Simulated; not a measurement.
# B_Ga in GaBO3 (R-3c), charge +1, part 2 of 2

Wanted: the geometry of B_Ga at charge +1 in GaBO3 (R-3c), and the states that it brings. We take a cell of 80 host atoms with 1 Ga taken out and 1 B put in.

Plane-wave PAW DFT, PBEsol; relaxation and single points of a defect supercell at fixed charge in a uniform background.

So far. Step 2 (Relaxation, PBEsol): Among the atoms that came to bonding distance: O38–B72 1.41 Å (from 1.99); O59–B72 1.41 Å (from 1.99); O70–B72 1.41 Å (from 1.99).

## (3) Single point

Level of this step: plane-wave PAW DFT, PBEsol; single point of a charged defect supercell on the structure relaxed with PBEsol.

The relaxed structure is kept and the sampling changed to a 2×2×2 shifted mesh. This run also reports how far each state near the gap is spread, and the spin density at the nuclei.

The sampling is now a 2×2×2 shifted mesh.

qp1_M1.point/input.yaml

```yaml
crystal:
  checkpoint: "../qp1_M1.relax.run"
  host: checkpoint
total_charge: 1
basis:
  ecutwfc: 420
  xc_grid: 2
hamiltonian:
  xc: pbesol
kpoints:
  mp_grid: { grid: [2, 2, 2], shift: [0.5, 0.5, 0.5] }
magnetization:
  spin_polarized: true
  initial_magnetization: 1
  spin_locking: { lock_magnetization: hard }
scf:
  occupations: { method: fermi_dirac, width: 0.01 }
  max_iter: 80
output:
  forces: true
  eigenvalues: true
  charged_corrections:
    epsilon: [3.9, 3.9, 3.48]
    static_epsilon: [10.39, 10.39, 11.08]
    defect_position: [0.5, 0.5, 0.5]
  eigenstates: { localisation: true }
  populations: true
  efg: {}
checkpoint:
  read: "../qp1_M1.relax.run"
  write: "../qp1_M1.point.run"
  compress: false
  write_wavefunctions: false
  write_every: 100000
```

Run with:

```
dft run input.yaml --threads 4 --pin off --max-ram 7536MiB --backend cpu --events-out ev --progress --plain --runs-dir out
```

Numbers of over 12 decimals in the logs are rounded to 6 here.

Log:

```text
[...]
crystal.checkpoint: the structure is that of <dir>, a `relax` run, at its step 12: its result, under pbesol at a charge of 1 e; 80 atoms read, 0 with a starting moment; crystal.structure_sha256 for this input is
[...]
Crystal: 80 atoms, lattice volume = 688.139 Å³
Basis set: ecut = 420 eV, 13447 PW (Γ), exchange–correlation on 150×150×150 points (8 copies of the dense FFT grid, shifted against one another)
Bands: 347, of which v1, the nominal top of the filled ones, is band 267 counted from 1 (266 counted from 0)
Symmetry: 1 space group operations
[...]
k-points: 4 of 8 (time reversal used)
[...]
Stability of the state it starts from, as read at its close in the collinear treatment: not read negative (Ritz values of 1 − χ₀K, real part plus size of imaginary part, from 1.2 to 1.3, by its mixing steps under no symmetry); [...]
Starting moments: Σ|m| = 1 μB on 80 of 80 sites; this step starts from the density that it was given
[...]
iter 1 solved again at ethr=1.89e-6 eV; its pass at ethr=3.10e-3 eV (dr2=1.01e-2 eV) is discarded
[...]
SCF iter  11: F=-85723.153511 eV  HF=-85723.153511 eV  |F-HF|=6.85e-9  |Δ(HF+E_count)|=  7.71e-10  Δρ=7.46e-7 (↑4.30e-7 ↓7.46e-7)  dr2=7.55e-9  dr2_m=4.21e-10  M=1.000 μB ∫|m|=1.097 μB  ethr=2.81e-12  ⟨swp⟩=3.0  Hψ=5665  notcnv=0
SCF 1 converged in 11 iterations: F = -85723.153511 eV  dr2 = 7.55e-9
[...]
SCF converged after 11 iterations
[...]
Magnetization: 1.0000 μB (267.0000 up, 266.0000 down)
Absolute magnetization: 1.0978 μB (∫|ρ↑−ρ↓|, with the PAW one-centre terms)
[...]
Per-site moments (μB) at R_I (Å): [(-2.3828629734911596e-5, 0.818523), (3.394062186080052e-5, 0.813257), (-0.000195235, 0.569632), [... 77 left out ...]
Free energy (F): -85723.153511 eV
[...]
Internal energy: -85723.147712 eV  (E = F + TS)
E sigma→0 (E₀):  -85723.150611 eV
Entropy (-TS):   -0.005800 eV (-0.072 meV/atom)
Fermi energy:    7.738860 (↑ 9.488903, ↓ 7.738860) eV
[...]
--- Forces (eV/Å), atoms counted from 1 ---
  atom   1  Ga    -0.00129835     0.00125382    -0.00013318
  atom   2  Ga    -0.00121184    -0.00253365    -0.00052345
  [... 11 atoms left out ...]
  atom  14  B      0.01565608     0.01452051    -0.00028020
  atom  15  O      0.01550672    -0.00834168     0.00729822
  [... 8 atoms left out ...]
  atom  24  B      0.00972200    -0.01986583    -0.00057987
  [... 2 atoms left out ...]
  atom  27  O     -0.01136041    -0.01482356     0.01185102
  [... 10 atoms left out ...]
  atom  38  O      0.01558605    -0.05707486     0.01113692
  [... 5 atoms left out ...]
  atom  44  B     -0.02186010     0.00633852    -0.00238793
  [... 1 atom left out ...]
  atom  46  O     -0.01053216     0.01608411     0.00767841
  [... 12 atoms left out ...]
  atom  59  O      0.04110248     0.04133232     0.01174466
  [... 10 atoms left out ...]
  atom  70  O     -0.05949294     0.01479836     0.00900598
  [... 1 atom left out ...]
  atom  72  B      0.00242055     0.00060995    -0.02905203
  [... 8 atoms left out ...]
  max |Σ_I F_I| component: 2.98e-5 eV/Å
--- PAW observables at the nuclei: V_zz in 10²¹ V/m², potentials from the cell's mean, atoms counted from 1 ---
  [... 26 lines on atoms farther from the defect left out ...]
  atom  14  B  V_zz =    +2.496029   η = 0.4826   by run symmetry: allowed
            electrostatic potential = -324.353269 V   contact ρ = 481.699787 e/Å³   contact ρ_s (e/Å³): all electrons -0.000547, valence -0.000655
  atom  15  O  V_zz =    +4.622938   η = 0.9137   by run symmetry: allowed
[...]
atom  24  B  V_zz =    +2.496021   η = 0.4830   by run symmetry: allowed
[...]
atom  27  O  V_zz =    +4.651974   η = 0.8881   by run symmetry: allowed
[...]
atom  38  O  V_zz =    +9.129888   η = 0.6785   by run symmetry: allowed
[...]
atom  44  B  V_zz =    +2.495621   η = 0.4831   by run symmetry: allowed
[...]
atom  46  O  V_zz =    +4.600179   η = 0.9399   by run symmetry: allowed
[...]
atom  59  O  V_zz =    +9.130106   η = 0.6784   by run symmetry: allowed
[...]
atom  70  O  V_zz =    +9.129168   η = 0.6785   by run symmetry: allowed
[...]
atom  72  B  V_zz =    +2.321885   η = 0.0004   by run symmetry: allowed
[...]
F Makov-Payne    = n/a  (the rows are of the electrons' constant alone; dft place-levels tells what screens the charge)
[...]
--- Band table (eV; the first three rows and the last of 8) ---
[...]
[... further k-points left out ...]
--- Löwdin populations: 80 sites ---
  site symbol       q [e]    m [muB]
     0     Ga     11.9575    -0.0002
     1     Ga     11.9579    -0.0001
  [... 11 atoms left out ...]
    13      B      2.3774    -0.0005
    14      O      6.4191     0.2216
  [... 8 atoms left out ...]
    23      B      2.3774    -0.0005
  [... 2 atoms left out ...]
    26      O      6.4200     0.2191
  [... 10 atoms left out ...]
    37      O      6.3309    -0.0000
  [... 5 atoms left out ...]
    43      B      2.3774    -0.0005
  [... 1 atom left out ...]
    45      O      6.4183     0.2242
  [... 12 atoms left out ...]
    58      O      6.3309    -0.0000
  [... 10 atoms left out ...]
    69      O      6.3309    -0.0000
  [... 1 atom left out ...]
    71      B      2.3354    -0.0016
  [... 8 atoms left out ...]
  spilling = 0.004609 (of n_electrons = 533.000000)
```

It took 3.3 min on 4 threads of Arm Neoverse V2, shared host; peak memory 4.9 GiB.

In the SCF lines HF is the Harris–Foulkes energy and dr2 the Hartree energy of the density residual, in eV; the loop may stop once dr2 is under the threshold and the program's other checks hold. Hψ counts applications of the Hamiltonian.

Under PBEsol at a 2×2×2 shifted mesh the largest force component on this structure is 0.07 eV/Å.

From eigenstates.tsv, first k-point; energies on the run's zero. The participation number counts the atoms that a state is spread over, of 80; bands count from 0.

| spin | band | energy (eV) | occupation | participation | largest share on | share |
| --- | --- | --- | --- | --- | --- | --- |
| down | 259 | 7.231 | 1.00 | 27.7 | O30 | 0.07 |
| down | 260 | 7.236 | 1.00 | 31.6 | O80 | 0.07 |
| down | 261 | 7.318 | 1.00 | 33.6 | O27 | 0.05 |
| down | 262 | 7.364 | 1.00 | 31.0 | O76 | 0.07 |
| down | 263 | 7.373 | 1.00 | 34.4 | O77 | 0.06 |
| down | 264 | 7.478 | 1.00 | 17.0 | O26 | 0.08 |
| down | 265 | 7.761 | 0.10 | 7.7 | O27 | 0.25 |
| down | 266 | 7.768 | 0.05 | 7.9 | O46 | 0.23 |
| down | 267 | 11.581 | 0.00 | 55.6 | Ga1 | 0.04 |
| down | 268 | 11.899 | 0.00 | 28.3 | B72 | 0.13 |
| down | 269 | 12.515 | 0.00 | 35.6 | B72 | 0.10 |
| up | 261 | 7.270 | 1.00 | 36.5 | O69 | 0.05 |
| up | 262 | 7.303 | 1.00 | 34.4 | O76 | 0.06 |
| up | 263 | 7.314 | 1.00 | 31.7 | O75 | 0.06 |
| up | 264 | 7.361 | 1.00 | 18.1 | O17 | 0.10 |
| up | 265 | 7.380 | 1.00 | 18.3 | O46 | 0.13 |
| up | 266 | 7.395 | 1.00 | 18.0 | O27 | 0.14 |
| up | 267 | 11.575 | 0.00 | 56.0 | Ga1 | 0.04 |
| up | 268 | 11.897 | 0.00 | 28.7 | B72 | 0.13 |
| up | 269 | 12.509 | 0.00 | 35.4 | B72 | 0.10 |
| up | 270 | 13.067 | 0.00 | 31.3 | Ga51 | 0.12 |
| up | 271 | 13.068 | 0.00 | 31.7 | Ga61 | 0.10 |

Valence electrons by atom (Löwdin), nearest atoms first, with the excess over far atoms of the same element, which can also hold differences between inequivalent host sites (the log counts sites from 0):

| atom | distance from the centre (Å) | electrons | excess |
| --- | --- | --- | --- |
| B72 | 1.03 | 2.335 | -0.074 |
| O70 | 1.81 | 6.331 | -0.149 |
| O38 | 1.81 | 6.331 | -0.149 |
| O59 | 1.82 | 6.331 | -0.149 |
| O27 | 2.11 | 6.420 | -0.060 |
| O15 | 2.12 | 6.419 | -0.061 |
| O46 | 2.12 | 6.418 | -0.062 |
| B24 | 2.80 | 2.377 | -0.032 |

The largest moments in the atoms' spheres: O46 0.13, O15 0.13, O27 0.13, O77 0.05, O76 0.05, O75 0.05 μB.

Contact couplings A = (2/3) μ0 ge μB gN μN ρs / (2S h), for each element's most abundant magnetic isotope:

| atom | isotope | distance from the centre (Å) | contact spin density (e/Å³) | A (MHz) |
| --- | --- | --- | --- | --- |
| Ga71 | 69Ga | 5.80 | -0.262 | -41.7 |
| Ga41 | 69Ga | 3.56 | -0.164 | -26.1 |
| Ga11 | 69Ga | 3.55 | -0.160 | -25.5 |
| Ga21 | 69Ga | 3.55 | -0.160 | -25.5 |
| O46 | 17O | 2.12 | 0.153 | -13.7 |
| O15 | 17O | 2.12 | 0.151 | -13.6 |
| O27 | 17O | 2.11 | 0.150 | -13.5 |
| B63 | 11B | 2.91 | -0.0385 | -8.2 |
| B53 | 11B | 2.92 | -0.0381 | -8.1 |
| B33 | 11B | 2.91 | -0.0376 | -8.0 |

From the caveats of place-levels on the PBEsol run of this state at a 2×2×2 shifted mesh, each cut to its opening words:

- charge +1 (1 μB): how wide its charge is, is not read beside other atoms or cores, and a band state would take no correction
- charge +1 (1 μB): the far atoms show a dipole or second moment of the defect's charge, for which the correction takes or leaves out 0.106 eV: further moments aren't read, and [...]
- charge +1 (1 μB): its displacements don't fall off away from the defect: farther atoms stand 0.037 Å off the host's places

## (4) Results

```
charge                                                                 : +1
total moment                                                           : 1.00 μB, locked in the input
energy gained in the first finished relaxation of this state as set up : 5.91 eV, from the randomly displaced start
largest displacement from the ideal sites                              : 1.03 Å
neighbours of B72                                                      : O 1.41, O 1.41, O 1.41, B 2.57, B 2.57, B 2.57, B 2.57 Å
correction by place-levels, image charge and alignment (PBEsol)        : 0.02 eV
move of B72 off its site                                               : 1.03 Å
states at the filling edge                                             : filled in part
largest moment in an atom's sphere                                     : 0.13 μB on O46; 2 others come within a tenth of that
```

In words: At charge +1 the cell relaxes by 5.91 eV from its start (a figure that depends in part on that start) in its first finished relaxation; after the last one (PBEsol) atoms stand up to 1.03 Å from the ideal sites. place-levels (PBEsol) holds charge +1 at 1 μB, and puts (+1/0) at 0.64 eV above the valence top, with a gap of 4.17 eV. The energy fell by 5.911 eV from the randomly displaced start; against the sites as typed, B72 ends farthest off, by 1.03 Å, once the mean shift is taken out. B72 ends 1.03 Å from where it was put, so the defect's name tells the start alone. Against a neutral run at the same places, place-levels reads the difference in charge as wide (1.85 Å where it is widest against the cell, wide from 1.32 Å); the carrier so read can be that of either run. Under PBEsol at a 2×2×2 shifted mesh, some levels at the filling edge are filled in part, under a smearing of 0.01 eV. Limits: PBEsol makes the gap too small and tends to spread out bound carriers.

[Logs are printed without paths, hosts, clocks, repeated set-up lines and the standing remarks that a program may print on its own settings, such as how far it seeks lower states.]

[Hosts, paths, dates, database ids (printed as entryN), source tags and the programs' standing remarks are cut or masked in the printed files.]

[A defect's name tells the site on which it was built; relaxed atoms can leave that site.]

[For some hosts the program warned that the k-mesh of the response run may be too coarse for force constants and the static dielectric constant; such warnings are not shown here.]
